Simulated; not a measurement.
# Phonon-limited resistivity of ScS (Fm-3m), part 3 of 4

How good a conductor is ScS (Fm-3m) when only phonons scatter, and how much computing does the answer need?

DFT PBEsol, scalar-relativistic, plane waves, PAW.

So far, coupling constant λ: step 4 (resistivity: q 2×2×2, k 6×6×6, scattering 8×8×8) 0.835. Also resistivity at 300 K (μΩ cm): step 4 30.3. The relaxed cell has a = 5.146 Å (conventional setting).

## Step 5: Resistivity: q 2×2×2, k 8×8×8, scattering 12×12×12

The next rung changes the k mesh of the density and its response; the scattering mesh, which samples the Fermi surface.

input.yaml

```yaml
crystal:
  lattice:
    - [0.0, 2.5731822056, 2.5731822056]
    - [2.5731822056, 0.0, 2.5731822056]
    - [2.5731822056, 2.5731822056, 0.0]
  atoms:
    - { symbol: Sc, position: [0.5, 0.5, 0.5] }
    - { symbol: S, position: [0.0, 0.0, 0.0] }
kpoints:
  mp_grid: { grid: [8, 8, 8] }
hamiltonian:
  xc: pbesol
scf:
  occupations: { method: methfessel_paxton, width: 0.2 }
output:
  eigenvalues: true
phonons:
  method: dfpt
  qmesh: [2, 2, 2]
  temperatures: { t_max: 1000, t_step: 50 }
  qpath:
    path:
      - [[0.0, 0.0, 0.0], [0.5, 0.0, 0.5], [0.625, 0.25, 0.625]]
      - [[0.375, 0.375, 0.75], [0.0, 0.0, 0.0], [0.5, 0.5, 0.5], [0.5, 0.25, 0.75], [0.5, 0.0, 0.5]]
    npoints: 10
  electrical_resistivity:
    mesh: [12, 12, 12]
    temperatures: [20.0, 50.0, 80.0, 100.0, 150.0, 200.0, 273.0, 300.0, 400.0, 500.0, 600.0, 800.0]
  superconductivity: { mesh: [12, 12, 12] }
```

Command:

```sh
dft run input.yaml --threads 4 --pin off --max-ram 10240MiB --backend cpu --events-out ev --progress --plain --runs-dir out
```

Numbers of over 12 decimals in the logs are rounded to 6 here.

Log:

```text
[the first part of the log is left out]
  E_nonlocal   = 111.958649
  E_hartree    = 292.921202
  E_xc         = -202.637984
  E_vxc        = -220.189821  (∫ρ·V_xc dr)
  E_paw        = -1516.500068  (= ΣΔE_a)
  E_vpaw       = -121.345535  (= ΣTr[D̂ρ^β])
  E_aug_tail   = 0.000013  (compensation charges beyond the density's cutoff)
  E_ewald      = -1208.281542
  E_core_change = 0.190974  (= ΣΔE_core)
  E_smearing   = -0.005925  (= −TS)
  E_closure    = 0.000000  (closes the sum)
  Σ components = -3000.270153   (vs F -3000.270153, Δ=0.00e0)
--- Band table (eV; the first three rows and the last of 29) ---
  k-point 0: bands = ["-37.4914", "-16.1974", "-16.1974", "-16.1974", "-3.0923", "9.5840", "9.5840", "9.5840", "12.1757", "12.1757", "12.1757", "12.7022", "12.7022", "15.2106", "21.0913", "22.9346", "22.9346"]
  k-point 1: bands = ["-37.4886", "-16.2299", "-16.2002", "-16.2002", "-2.9112", "8.5636", "9.0661", "9.0661", "12.4472", "12.4472", "12.4591", "13.4249", "13.4249", "16.0212", "20.8718", "22.5947", "22.5947"]
  k-point 2: bands = ["-37.4818", "-16.3068", "-16.2070", "-16.2070", "-2.4333", "6.8541", "8.2561", "8.2561", "12.8692", "13.0823", "13.0823", "14.9165", "14.9165", "17.0938", "20.4032", "21.2900", "21.2900"]
  k-point 28: bands = ["-37.4661", "-16.3158", "-16.3158", "-16.2739", "-1.6966", "6.7133", "6.7133", "7.0734", "13.3348", "13.3348", "14.4999", "14.9196", "14.9616", "19.7163", "20.2014", "20.2014", "20.7423"]
--- Phonons (Γ-DFPT): 2 representative perturbations + reference (Σ response iterations 8) ---
  ASR residual: 4.129e-5 → 0.000e0 eV/Å²; symmetrization residual: 1.181e-7 eV/Å²
  ASR residual per site (eV/Å²): 4.13e-5 1.24e-5
  Γ frequencies (cm⁻¹): 0.00 0.00 0.00 327.04 327.04 327.04
--- Phonons (arbitrary-q DFPT): 3 irreducible q on the 2×2×2 mesh ---
  q = [0.0000, 0.0000, 0.0000] (star 1, of the zone-centre solve; hermiticity 3.21e-8, symmetrization 3.82e-13): -0.00 -0.00 -0.00 327.04 327.04 327.04
  q = [0.0000, 0.0000, -0.5000] (star 4, 2 solved perturbations on 150 of 512 k-point pairs; hermiticity 2.96e-14, symmetrization 4.85e-14): -65.98 184.33 184.33 280.27 280.27 316.62
  q = [0.0000, -0.5000, -0.5000] (star 3, 4 solved perturbations in 308 linear systems a pass and spin channel, the states on 95 of 512 k-point pairs; hermiticity 7.25e-9, symmetrization 3.66e-14): 117.04 117.04 119.54 329.80 329.80 339.17
  sum rule: each row above includes the acoustic sum rule's correction from the zone centre's row sums; it moved no ω² by more than (0.50 cm⁻¹)²
  mesh force constants: q→R imaginary residual 4.05e-17; ASR residual 4.129e-5 → 0.000e0 eV/Å²; symmetrization residual 8.882e-15 eV/Å²
  interpolated dispersion: 62 rows × 6 modes
  density of states and harmonic sums: on the 22×22×22 q-mesh, interpolated from the force constants of a 2×2×2 supercell (no non-analytic term)
  largest difference from the sums on the solved wave vectors: F 1.87e-1 eV, S 2.57e-4 and C_V 6.94e-5 eV/K
  zero-point energy: 0.079673 eV/cell   skipped modes (ω ≤ 0): 31, of them read as no rigid motion or as one in doubt: 28 (7.250e-2 modes/cell left out, lowest -65.98 cm⁻¹)   left out of the sums: 1.21e-2 of the cell's modes: C_V's classical limit lies that fraction below 3 k_B per atom; for a crystal, a wire or a layer, F and S can be off by more, and a phonons.interpolated_qmesh denser along its periods is the remedy for the sampling
Error: electrical resistivity: the mode of lowest frequency at the wavevector [0.0000, 0.0000, -0.5000] is imaginary, -65.98 cm⁻¹ (written negative): the force constants describe an unstable lattice; relax the structure, enlarge phonons.supercell (under dfpt, kpoints.mp_grid), or, with a block electrical_resistivity or superconductivity, name a file of force constants under which the crystal is stable (phonons.electron_phonon_force_constants)
The harmonic force constants that this run solved are whole in <dir>
```

Wall time 7.3 s (4 threads of Intel Xeon Platinum 8559C (Emerald Rapids), shared host); peak memory 0.62 GiB.

The run ended with an error.

The program's message: “electrical resistivity: the mode of lowest frequency at the wavevector [0.0000, 0.0000, -0.5000] is imaginary, -65.98 cm⁻¹ (written negative): the force constants describe an unstable lattice; relax t …”

The run stops because a mode is imaginary on the scattering mesh, where no scattering rate is defined; denser k meshes, other smearings and, between solved wavevectors, finer q meshes show whether the instability is real.

## Step 6: Resistivity: q 4×4×4, k 12×12×12, scattering 20×20×20

The next rung changes the q mesh, which sets the reach of the force constants and couplings; the k mesh of the density and its response; the scattering mesh, which samples the Fermi surface.

input.yaml, the sections that differ from step 5:

```yaml
kpoints:
  mp_grid: { grid: [12, 12, 12] }
phonons:
  method: dfpt
  qmesh: [4, 4, 4]
  temperatures: { t_max: 1000, t_step: 50 }
  qpath:
    path:
      - [[0.0, 0.0, 0.0], [0.5, 0.0, 0.5], [0.625, 0.25, 0.625]]
      - [[0.375, 0.375, 0.75], [0.0, 0.0, 0.0], [0.5, 0.5, 0.5], [0.5, 0.25, 0.75], [0.5, 0.0, 0.5]]
    npoints: 10
  electrical_resistivity:
    mesh: [20, 20, 20]
    temperatures: [20.0, 50.0, 80.0, 100.0, 150.0, 200.0, 273.0, 300.0, 400.0, 500.0, 600.0, 800.0]
  superconductivity: { mesh: [20, 20, 20] }
# crystal, hamiltonian, scf, output: as in step 5
```

Log:

```text
[...]
Crystal: 2 atoms, lattice volume = 34.075 Å³
Basis set: ecut = 420 eV, 645 PW (Γ), exchange–correlation on 50×50×50 points (8 copies of the dense FFT grid, shifted against one another)
Bands: 13, of which v1, the nominal top of the filled ones, is band 9 counted from 1 (8 counted from 0)
Symmetry: 48 space group operations
k-points: 72 of 1728
[...]
SCF iter   1: F=—  HF=-3000.286570 eV  |F-HF|=—  |Δ(HF+E_count)|=         —  Δρ=4.22e-3  dr2=7.82e-3  ethr=1.77e-3  ⟨swp⟩=6.0  Hψ=10881  notcnv=0
[...]
SCF iter   8: F=-3000.282961 eV  HF=-3000.282961 eV  |F-HF|=1.36e-12  |Δ(HF+E_count)|=  1.82e-11  S|Δr|=    0.00e0  Δρ=9.42e-8  dr2=3.03e-12  ethr=1.00e-12  ⟨swp⟩=8.0  Hψ=5347  notcnv=0
SCF 1 converged in 8 iterations: F = -3000.282961 eV  dr2 = 3.03e-12
[...]
Bands: 17, of which v1, the nominal top of the filled ones, is band 9 counted from 1 (8 counted from 0)
SCF iter   1: F=—  HF=-3000.286570 eV  |F-HF|=—  |Δ(HF+E_count)|=         —  Δρ=4.22e-3  dr2=7.82e-3  ethr=1.77e-3  ⟨swp⟩=6.0  Hψ=6144  notcnv=0
[...]
SCF iter   8: F=-3000.282961 eV  HF=-3000.282961 eV  |F-HF|=1.82e-12  |Δ(HF+E_count)|=  1.64e-11  S|Δr|=    0.00e0  Δρ=9.54e-8  dr2=3.12e-12  ethr=1.00e-12  ⟨swp⟩=2.1  Hψ=2143  notcnv=0
SCF 2 converged in 8 iterations: F = -3000.282961 eV  dr2 = 3.12e-12
[...]
SCF converged after 8 iterations
[...]
Free energy (F): -3000.282961 eV
[...]
Internal energy: -3000.286467 eV  (E = F + TS)
E sigma→0 (E₀):  -3000.283838 eV
Entropy (-TS):   0.003506 eV (1.753 meV/atom)
Fermi energy:    12.522491 eV
Step filling:    the computed levels leave a gap of 0.1021 eV = 0.5 smearing widths at the electron count; against every level under it full and every level over it empty, smearing changes F+E_penalty+E_count by +2.172 meV and its σ→0 estimate by +1.296 meV
[...]
--- Band table (eV; the first three rows and the last of 72) ---
  k-point 0: bands = [... 5 lower, 9.5860, 9.5860, 9.5860, 12.1717, 12.1717, 12.1717, 12.6974, 12.6974, ... 4 higher]
  k-point 1: bands = [... 5 lower, 9.0710, 9.3234, 9.3234, 12.3051, 12.3051, 12.3317, 13.0403, 13.0403, ... 4 higher]
  k-point 2: bands = [... 5 lower, 7.9991, 8.7881, 8.7881, 12.5791, 12.6194, 12.6194, 13.8815, 13.8815, ... 4 higher]
  k-point 71: bands = [... 5 lower, 6.7141, 6.7141, 7.0742, 13.3310, 13.3310, 14.4955, 14.9126, 14.9555, ... 4 higher]
[...]
ASR residual: 6.661e-5 → 0.000e0 eV/Å²; symmetrization residual: 1.378e-7 eV/Å²
  ASR residual per site (eV/Å²): 6.66e-5 1.96e-5
  Γ frequencies (cm⁻¹): 0.00 0.00 0.00 325.58 325.58 325.58
--- Phonons (arbitrary-q DFPT): 8 irreducible q on the 4×4×4 mesh ---
[...]
interpolated dispersion: 62 rows × 6 modes
[...]
--- Electrical resistivity: potentials and phonons of a 4×4×4 supercell ---
[...]
at the Fermi level of each mesh (of a tensor a third of its trace):
[...]
20×20×20                     0.5053              6.6290    0.7467    1.1048          17.948
       10×10×10                     0.5028              6.4188    0.7239    1.0574          18.112
          5×5×5                     0.5108              6.1676    0.7103    1.0067          18.675
  resistivity on the deck's mesh, µΩ·cm:
[...]
20.00     6.2596e-3             yes     6.2596e-3     6.2596e-3     6.2596e-3       2.8716e-2         8.3260e-3
     50.00     9.4461e-1             yes     9.4461e-1     9.4461e-1     9.4461e-1        1.6851e0         8.5646e-1
     80.00      3.9378e0             yes      3.9378e0      3.9378e0      3.9378e0        4.8613e0          3.0064e0
    100.00      6.2637e0             yes      6.2637e0      6.2637e0      6.2637e0        7.1345e0          4.6539e0
    150.00      1.1939e1             yes      1.1939e1      1.1939e1      1.1939e1        1.2785e1          8.8204e0
    200.00      1.7325e1             yes      1.7325e1      1.7325e1      1.7325e1        1.8271e1          1.2859e1
    273.00      2.4859e1              no      2.4859e1      2.4859e1      2.4859e1        2.6046e1          1.8533e1
    300.00      2.7582e1              no      2.7582e1      2.7582e1      2.7582e1        2.8873e1          2.0586e1
    400.00      3.7492e1              no      3.7492e1      3.7492e1      3.7492e1        3.9207e1          2.8054e1
    500.00      4.7213e1              no      4.7213e1      4.7213e1      4.7213e1        4.9400e1          3.5387e1
    600.00      5.6797e1              no      5.6797e1      5.6797e1      5.6797e1        5.9505e1          4.2631e1
    800.00      7.5608e1              no      7.5608e1      7.5608e1      7.5608e1        7.9522e1          5.6900e1
[...]
vibrations of 64 cells: unjudged by the run; compare a larger repeat
[...]
at the force constants' own smearing the fine mesh and the k-points of their solves give squared frequencies that differ by 47.9 % of the larger at the most, at (0, 0, -0.5)
--- Superconductivity: potentials and phonons of a 4×4×4 supercell ---
           mesh         λ    ħω_log (meV)  μ* declared at (meV)
       20×20×20    0.7467          17.948               21.047
       10×10×10    0.7239          18.112               21.207
          5×5×5    0.7103          18.675               21.541
  λ by the species' shares of the modes' patterns: Sc 0.5705, S 0.1762
  with the Fermi level up to 41.9 meV (the hardest mode) off, states and modes as they are: density of states 0.4843 to 0.5175 /eV of one spin and cell, λ 0.7140 to 0.7666
[...]
0.08      9.694        10.133         9.653         9.650        10.275        10.273         10.273
      0.10      8.422         8.768         8.212         8.210         8.853         8.853          8.853
      0.12      7.213         7.484         6.884         6.883         7.538         7.538          7.538
      0.13      6.634         6.873         6.265         6.264         6.922         6.922          6.922
      0.14      6.075         6.284         5.676         5.675         6.334         6.335          6.335
      0.16      5.017         5.176         4.592         4.590         5.246         5.246          5.247
      0.20      3.177         3.265         2.807         2.804         3.423         3.421          3.423
  isotope coefficients −∂ln Tc/∂ln M under μ* = 0.13, the force constants as they are, of the isotropic transitions restricted to the Fermi surface and over the full bandwidth: Sc 0.369 and 0.369, S 0.049 and 0.049
  gaps at the Fermi level over the full bandwidth under μ* = 0.1, 2.213 K: 0.596 to 1.633 meV
[...]
not converged in the mesh (λ, the transition temperature): between neighbouring meshes, the two finest first, λ moves by 3.05 % and 1.88 % and the anisotropic transition temperature over the full bandwidth at μ* = 0.13 by 6.29 % and 2.86 %; converged means that the two finest part by at most 2.00 % and 5.00 %
  vibrations of 64 cells: unjudged by the run; compare a larger repeat
[...]
```

It took 4.5 min on 4 threads; peak memory 4.6 GiB; 17 min of CPU time.

This step gave:

```yaml
zero_point_energy: 0.08517 eV/cell
highest_frequency_solved_or_plainly_interpolated: 337.9 cm⁻¹
debye_temperature_second_moment: 457 K
resistivity_at_300_k: 27.58 μΩ cm
coupling_constant_lambda: 0.7467
density_of_states_at_the_fermi_level: 0.5053 states/eV a spin and cell
log_mean_phonon_energy_omega_log: 17.95 meV
transport_coupling_constant_lambda_tr: 1.105, 1.105, 1.105 (xx, yy, zz)
drude_plasma_energy: 6.629, 6.629, 6.629 eV (xx, yy, zz)
resistivity_times_mean_free_path: 8.838, 8.838, 8.838 × 10⁻¹⁶ Ω m² (xx, yy, zz)
second_moment_phonon_energy_omega: 21.05 meV
coupling_lambda_by_branch: 0.355, 0.129, 0.162, 0.0349, 0.0352, 0.0299 (branches by rank of frequency)
```

Solved on the 4×4×4 mesh alone; all other wavevectors are interpolated. The phonon branches at the labelled points (cm⁻¹):

```
    point  branch 1  branch 2  branch 3  branch 4  branch 5  branch 6
        Γ         0         0         0       326       326       326
  halfway        92        92       186       300       329       329
        X       116       116       125       325       325       338
  halfway       119       126       131       322       323       336
        U       111       146       153       314       318       332
jump to K       111       146       153       314       318       332
  halfway       108       160       172       297       308       330
        Γ         0         0         0       326       326       326
  halfway       127       127       158       316       316       319
        L       130       193       193       285       285       323
  halfway       129       152       178       296       315       325
        W       129       129       147       295       331       331
  halfway       116       133       136       312       329       335
        X       116       116       125       325       325       338
```

The phonon branches as a text plot (rows in cm⁻¹):

```
    331 |**********************************          ************
    317 |  **    *     ******    ****     *********** **      **
    303 |    ****          * *****           **     *****  ***
    289 |                   ****               *******   **
    275 |
    260 |
    246 |
    232 |
    218 |
    204 |
    190 |      *                                *****
    176 |    ** *           *****              *    ****
    162 |                  **** **          ***      *  *
    148 |   *    *      ***                  * *      ** ****
    134 |         ***  **        ***       *    ***************
    120 |        ********   ****            *              ******
    106 |  *    *        ***    * **      **
     92 |      *                 *  *
     77 |    **                     *    **
     63 |   *                     **
     49 | *                         **   *
     35 |  *                         *  *
     21 | *                          *  *
      7 |*                            **
         Γ           X  U|K            Γ         L        W     X
```

The Eliashberg function α²F has structure finer than the step of the table below, so its rows give means over 2 meV, whole bins alone (the curve runs from 0.164 to 41.7 meV). Peaks (meV: height): α²F 14.6: 1.03, 15.9: 0.823, 18.8: 0.528, 22.4: 0.626, 40.4: 0.807; α²F tr 14.6: 1.89, 18.8: 0.732, 22.4: 0.704, 40.4: 0.772.

Table of Eliashberg function α²F by phonon energy; means over each step:

```
phonon energy (meV)      α²F   α²F tr
                  2   1.7e-4   1.9e-5
                  4  0.00160   2.7e-4
                  6  0.00438  0.00119
                  8  0.00920  0.00345
                 10   0.0181   0.0105
                 12    0.163    0.285
                 14    0.642     1.18
                 16    0.598    0.957
                 18    0.429    0.603
                 20    0.417    0.577
                 22    0.360    0.436
                 24  0.00821   0.0129
                 26        0        0
                 28        0        0
                 30        0        0
                 32        0        0
                 34   1.3e-4   1.9e-4
                 36    0.134    0.147
                 38    0.285    0.272
                 40    0.525    0.513
```

Resistivity, by row:

```
T (K)  ρ_xx (μΩ cm)     ρ_yy     ρ_zz  ρ by Ziman's lowest order, mean  ρ by relaxation times, mean  within 2 % of the coarser mesh
   20       0.00626  0.00626  0.00626                          0.02872                     0.008326                             yes
   50        0.9446   0.9446   0.9446                            1.685                       0.8565                             yes
   80         3.938    3.938    3.938                            4.861                        3.006                             yes
  100         6.264    6.264    6.264                            7.135                        4.654                             yes
  150         11.94    11.94    11.94                            12.79                         8.82                             yes
  200         17.32    17.32    17.32                            18.27                        12.86                             yes
  273         24.86    24.86    24.86                            26.05                        18.53                              no
  300         27.58    27.58    27.58                            28.87                        20.59                              no
  400         37.49    37.49    37.49                            39.21                        28.05                              no
  500         47.21    47.21    47.21                             49.4                        35.39                              no
  600          56.8     56.8     56.8                             59.5                        42.63                              no
  800         75.61    75.61    75.61                            79.52                         56.9                              no
```

Some points of the scattering mesh along the symmetry lines, up to three branches each (those of largest λ), at most 39 rows; the frequencies are those of the scattering step, which can differ from the solved and plainly interpolated ones; single rows converge slowly. Mode couplings:

```
  q1    q2    q3  branch  ħω (meV)     λ_q  half width (meV)
 0.2     0   0.2       1      9.34   0.206            0.0286
 0.2     0   0.2       2      9.34   0.206            0.0286
 0.2     0   0.2       3     21.54   0.223             0.164
0.45     0  0.45       1     14.32  0.0383            0.0125
0.45     0  0.45       2     14.32  0.0383            0.0125
0.45     0  0.45       3     15.82  0.0905            0.0359
0.35  0.35   0.7       2     16.84   0.469             0.211
0.35  0.35   0.7       3        19   0.103            0.0589
0.35  0.35   0.7       5     39.07  0.0603             0.146
 0.1   0.1   0.2       1      6.42   0.135           0.00888
 0.1   0.1   0.2       2     12.32  0.0689            0.0166
 0.1   0.1   0.2       3     14.91   0.114            0.0404
 0.1   0.1   0.1       1      6.77  0.0533           0.00387
 0.1   0.1   0.1       2      6.77  0.0533           0.00387
 0.1   0.1   0.1       3      8.72  0.0649           0.00784
0.35  0.35  0.35       1     20.35  0.0604            0.0397
0.35  0.35  0.35       2     20.35  0.0604            0.0397
0.35  0.35  0.35       3     22.18    0.18             0.141
 0.5  0.45  0.55       1     10.83    2.42             0.451
 0.5  0.45  0.55       2     22.33   0.101            0.0796
 0.5  0.45  0.55       3     22.91  0.0941            0.0784
 0.5   0.2   0.7       1     15.67  0.0582            0.0227
 0.5   0.2   0.7       2     15.83  0.0759            0.0302
 0.5   0.2   0.7       3     16.92    0.63             0.286
 0.5     0   0.5       1     14.34    0.04            0.0131
 0.5     0   0.5       2     14.34    0.04            0.0131
 0.5     0   0.5       3     15.56  0.0913            0.0351
```

[end of part 3 of 4]

[Logs are printed without paths, hosts, clocks, repeated set-up lines and the standing remarks that a program may print on its own settings, such as how far it seeks lower states.]

[Hosts, paths, dates, database ids (printed as entryN), source tags and the programs' standing remarks are cut or masked in the printed files.]
